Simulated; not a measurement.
# Li_Sb (0) in a 88-atom cell of Li5SbO5 (C2/m), part 2 of 2

One charge state (0) of a antisite in Li5SbO5 (C2/m), run in a cell of 88 host atoms with 1 Sb taken out and 1 Li put in.

Plane-wave PAW DFT, PBEsol; relaxation and single points of a defect supercell.

So far. Step 2 (Geometry, PBEsol): After 80 cycles the residual stands at 0.26, against 0.042 at cycle 41 and a least value of 0.021. The cap of 80 cycles in the input ended the loop.

## Step 4: Single point on the relaxed structure

Level of this step: plane-wave PAW DFT, PBEsol; single point of a neutral defect supercell on the structure relaxed with PBEsol.

Defect states can disperse in a cell of this size, so the energy is taken again at a 2×2×2 shifted mesh, on the relaxed structure. This run also reports how far each state near the gap is spread.

The sampling is now a 2×2×2 shifted mesh.

File q0.point/input.yaml:

```yaml
crystal:
  checkpoint: "../q0.relax_smeared.run"
  host: checkpoint
basis:
  ecutwfc: 420
  xc_grid: 2
hamiltonian:
  xc: pbesol
kpoints:
  mp_grid: { grid: [2, 2, 2], shift: [0.5, 0.5, 0.5] }
scf:
  occupations: { method: fermi_dirac, width: 0.01 }
  max_iter: 80
output:
  forces: true
  eigenvalues: true
  charged_corrections:
    epsilon: [3.28, 3.42, 3.24]
    static_epsilon: [[14.06, 0.0, 0.71], [0.0, 11.71, 0.0], [0.71, 0.0, 10.3]]
    defect_position: [0.5, 0.5, 0.5]
  eigenstates: { localisation: true }
  populations: true
  band_densities: [{ bands: [v1, v1] }, { bands: [c1, c1] }]
  write_density: true
  write_potential: true
  volumetric_format: npy
checkpoint:
  read: "../q0.relax_smeared.run"
  write: "../q0.point.run"
  compress: false
  write_wavefunctions: false
  write_every: 100000
```

Launch:

```sh
$ dft run input.yaml --threads 4 --pin off --max-ram 7536MiB --backend cpu --events-out ev --progress --plain --runs-dir out
```

Numbers of over 12 decimals in the logs are rounded to 6 here.

Log:

```text
[...]
Warning: at least one further symmetry operation maps every atom of the structure, as the run holds it, onto an atom to within 3.27e-5 (fractional), and is not used: no operation is sought that the atoms, as the run holds them, miss by more than 2.00e-5, [...]
crystal.checkpoint: the structure is that of <dir>, a `relax` run, at its step 7: its result, under pbesol at a charge of 0 e; 88 atoms read, 0 with a starting moment; crystal.structure_sha256 for this input is
[...]
Crystal: 88 atoms, lattice volume = 855.080 Å³
Basis set: ecut = 420 eV, 16739 PW (Γ), exchange–correlation on 144×144×160 points (8 copies of the dense FFT grid, shifted against one another)
Bands: 322, of which v1, the nominal top of the filled ones, is band 234 counted from 1 (233 counted from 0)
Symmetry: 1 space group operations
[...]
k-points: 4 of 8 (time reversal used)
[...]
Stability of the state it starts from, as read at its close in the unpolarized treatment: not read negative (Ritz values of 1 − χ₀K, real part plus size of imaginary part, from 1.1 to 1.3, by its mixing steps under no symmetry)
[...]
iter 1 solved again at ethr=6.12e-5 eV; its pass at ethr=3.10e-3 eV (dr2=2.86e-1 eV) is discarded
[...]
SCF iter  26: F=-75671.561724 eV  HF=-75671.561724 eV  |F-HF|=3.59e-8  |Δ(HF+E_count)|=  4.51e-10  Δρ=2.01e-6  dr2=4.73e-8  ethr=2.14e-11  ⟨swp⟩=6.0  Hψ=5470  notcnv=0
SCF 1 converged in 26 iterations: F = -75671.561724 eV  dr2 = 4.73e-8
[...]
SCF converged after 26 iterations
Free energy (F): -75671.561724 eV
[...]
Internal energy: -75671.535812 eV  (E = F + TS)
E sigma→0 (E₀):  -75671.548768 eV
Entropy (-TS):   -0.025912 eV (-0.294 meV/atom)
Fermi energy:    4.568770 eV
[...]
--- Forces (eV/Å), atoms counted from 1 ---
  atom   1  Li    -0.00131505    -0.00106851     0.01562292
  atom   2  Li     0.00886375    -0.00086035    -0.00049388
  atom   3  Li    -0.02081865     0.00045462     0.00866035
  [... 5 atoms left out ...]
  atom   9  O     -0.04828311    -0.00101094    -0.01265105
  [... 12 atoms left out ...]
  atom  22  O     -0.04349393    -0.00205366    -0.00734486
  [... 18 atoms left out ...]
  atom  41  O      0.00282996     0.02460599     0.00415461
  [... 21 atoms left out ...]
  atom  63  O     -0.00327241    -0.02422860    -0.00412357
  [... 9 atoms left out ...]
  atom  73  O      0.04344256     0.00210231     0.00796393
  [... 5 atoms left out ...]
  atom  79  Li    -0.00593339     0.00045220    -0.01178126
  [... 1 atom left out ...]
  atom  81  Li     0.02135712    -0.00031030    -0.00898756
  [... 1 atom left out ...]
  atom  83  Li    -0.00035141     0.00006660     0.00006781
  [... 3 atoms left out ...]
  atom  87  O      0.04817598     0.00096190     0.01244661
  [... 1 atom left out ...]
  max |Σ_I F_I| component: 7.17e-6 eV/Å
--- Band table (eV) ---
[...]
[... further k-points left out ...]
--- Löwdin populations: 88 sites ---
  site symbol       q [e]
     0     Li      2.2614
     1     Li      2.2451
     2     Li      2.2642
  [... 5 atoms left out ...]
     8      O      6.9774
  [... 12 atoms left out ...]
    21      O      6.9994
  [... 18 atoms left out ...]
    40      O      6.8884
  [... 21 atoms left out ...]
    62      O      6.8884
  [... 9 atoms left out ...]
    72      O      6.9995
  [... 5 atoms left out ...]
    78     Li      2.2446
  [... 1 atom left out ...]
    80     Li      2.2642
  [... 1 atom left out ...]
    82     Li      2.2689
  [... 3 atoms left out ...]
    86      O      6.9775
  [... 1 atom left out ...]
  spilling = 0.009440 (of n_electrons = 468.000000)
--- Band densities, each state counted as filled ---
  window                                       electrons  max residual (eV)  cut levels
  bands: [v1, v1]                               2.000000             5.8e-9           0
  bands: [c1, c1]                               2.000000             2.6e-7           0
```

Run time: 2.9 min. Hardware: 4 threads of Arm Neoverse V2, shared host; peak memory 5 GiB; 11 min of CPU time.

Under PBEsol at a 2×2×2 shifted mesh the largest force component on this structure is 0.05 eV/Å.

From eigenstates.tsv, first k-point; energies on the run's zero. The participation number counts the atoms that a state is spread over, of 88; bands count from 0.

| spin | band | energy (eV) | occupation | participation | largest share on | share |
| --- | --- | --- | --- | --- | --- | --- |
| both | 228 | 4.351 | 2.00 | 19.9 | O22 | 0.11 |
| both | 229 | 4.382 | 2.00 | 25.8 | O19 | 0.08 |
| both | 230 | 4.416 | 2.00 | 14.1 | O19 | 0.13 |
| both | 231 | 4.440 | 2.00 | 17.8 | O9 | 0.12 |
| both | 232 | 4.555 | 1.59 | 12.7 | O41 | 0.14 |
| both | 233 | 4.572 | 0.85 | 11.6 | O22 | 0.15 |
| both | 234 | 4.587 | 0.29 | 11.1 | O9 | 0.16 |
| both | 235 | 4.617 | 0.02 | 11.0 | O41 | 0.17 |
| both | 236 | 8.129 | 0.00 | 42.9 | Sb50 | 0.06 |
| both | 237 | 8.456 | 0.00 | 29.1 | Sb61 | 0.07 |
| both | 238 | 8.597 | 0.00 | 33.4 | Sb50 | 0.07 |

Valence electrons by atom (Löwdin), nearest atoms first, with the excess over far atoms of the same element, which can also hold differences between inequivalent host sites (the log counts sites from 0):

```
atom  distance from the centre (Å)  electrons  excess
Li83                          0.01      2.269   0.011
 O22                          2.05      6.999  -0.026
 O73                          2.05      6.999  -0.026
 O41                          2.06      6.888  -0.137
 O63                          2.06      6.888  -0.137
  O9                          2.08      6.977  -0.048
 O87                          2.08      6.977  -0.048
 Li3                          2.60      2.264   0.007
```

Valence density in the ac plane at fractional y = 0.500, through the centre, with atoms of Li and Sb and O within 0.45 Å of it. It is the smooth field of the valence electrons, not physical close to the nuclei.

Ten steps, logarithmic in the rise over the least value, from '0' (0 e/Å³) to '9' (17 e/Å³), each cell a mean:
```
86333210000247974332100001368
43454310001234433454200012234
12454200124432123453100123332
11232100245531012321000244421
31000000234310121000000233212
74000000011003673000000011026
62112100000004762122210000036
01244310001221111344310001111
12344210023442102343200134431
23332100135542001221000256532
65421000123321221000001345435
98421100011104773000000122358
86333310000004651122100001368
43456420000100002454200001234
12465310012321013554200123332
01232100134431012332000234421
33100000134321441100000133211
76100000112115762000000011015
63112110000004530122100000015
11234310000111001344310001111
12344310013432112454310023431
22332100134543223332100245532
66421000124434665310000234435
98421000012247996310000112358
```
Columns run along a (10.5 Å), rows up along c (11.6 Å). Atoms in or near the plane, at fractional coordinates: Li at (0.01, 0.25), Sb at (0.00, 0.00), O at (0.09, 0.41), Li at (0.99, 0.75), Sb at (0.00, 0.50), O at (0.91, 0.59), Li at (0.50, 0.26), Sb at (0.50, 0.00), Li at (0.50, 0.74), Li at (0.50, 0.50).

Electrostatic potential energy in the ac plane at fractional y = 0.500, through the centre, with atoms of Li and Sb and O within 0.45 Å of it. With pseudopotentials it is smooth inside the atoms' cores, unlike the true potential.

Ten even steps from '0' (-22 eV) to '9' (10 eV), each cell a mean:
```
00378999998510001589999997300
14533899999731125436999998521
78525999996567787438999997677
99899999961279999899999974699
56899999986898767999999998986
03799999999995103899999999950
15999999999983016999999999841
89976999999997689745999999987
98756999998579999757999986689
54679999983169999999999930166
00268999997798657999999942441
00158999999983005999999998400
00367999999983137999999997300
24510599999998899646999998521
78512899999899998316999997677
99889999984489999889999974689
45799999986797447999999998997
01699999999972005999999999971
14899999999973248999999999962
78976999999998899844899999987
88755999999779998514999997689
55678999994157645679999961266
00168999996552000379999985541
00158999999720000379999998400
```
Columns run along a (10.5 Å; values clipped at the 3rd and 97th percentile), rows up along c (11.6 Å). Atoms in or near the plane, at fractional coordinates: Li at (0.01, 0.25), Sb at (0.00, 0.00), O at (0.09, 0.41), Li at (0.99, 0.75), Sb at (0.00, 0.50), O at (0.91, 0.59), Li at (0.50, 0.26), Sb at (0.50, 0.00), Li at (0.50, 0.74), Li at (0.50, 0.50).

## Step 5: What came out

```json
{"charge": "0", "total moment": "none, the run has no spin polarisation", "energy over the lowest state of this charge, uncorrected": "0.34 eV", "energy gained in the first finished relaxation of this state as set up": "1.62 eV, from the randomly displaced start", "largest displacement from the ideal sites": "0.29 Å", "neighbours of Li83": "O 2.05, O 2.05, O 2.06, O 2.06, O 2.08, O 2.08 Å", "move of Li83 off its site": "0.00 Å", "states at the filling edge": "filled in part"}
```

What this shows: At charge 0 the cell relaxes by 1.62 eV from its start (a figure that depends in part on that start) in its first finished relaxation; after the last one (PBEsol) atoms stand up to 0.29 Å from the ideal sites. Another run of this charge, with another spin or start, lies 0.34 eV lower under PBEsol at a 2×2×2 shifted mesh, so this is not the ground state. The energy fell by 1.620 eV from the randomly displaced start; against the sites as typed, O19 ends farthest off, by 0.29 Å, once the mean shift is taken out. Under PBEsol at a 2×2×2 shifted mesh, some levels at the filling edge are filled in part, under a smearing of 0.01 eV. Fixed occupations did not converge here, and a width of 0.01 eV did. Keep in mind: the images are only 8.1 Å apart; PBEsol makes the gap too small and tends to spread out bound carriers; spin–orbit coupling, which can matter with heavy atoms, is left out.

[Logs are printed without paths, hosts, clocks, repeated set-up lines and the standing remarks that a program may print on its own settings, such as how far it seeks lower states.]

[Hosts, paths, dates, database ids (printed as entryN), source tags and the programs' standing remarks are cut or masked in the printed files.]

[A defect's name tells the site on which it was built; relaxed atoms can leave that site.]

[For some hosts the program warned that the k-mesh of the response run may be too coarse for force constants and the static dielectric constant; such warnings are not shown here.]
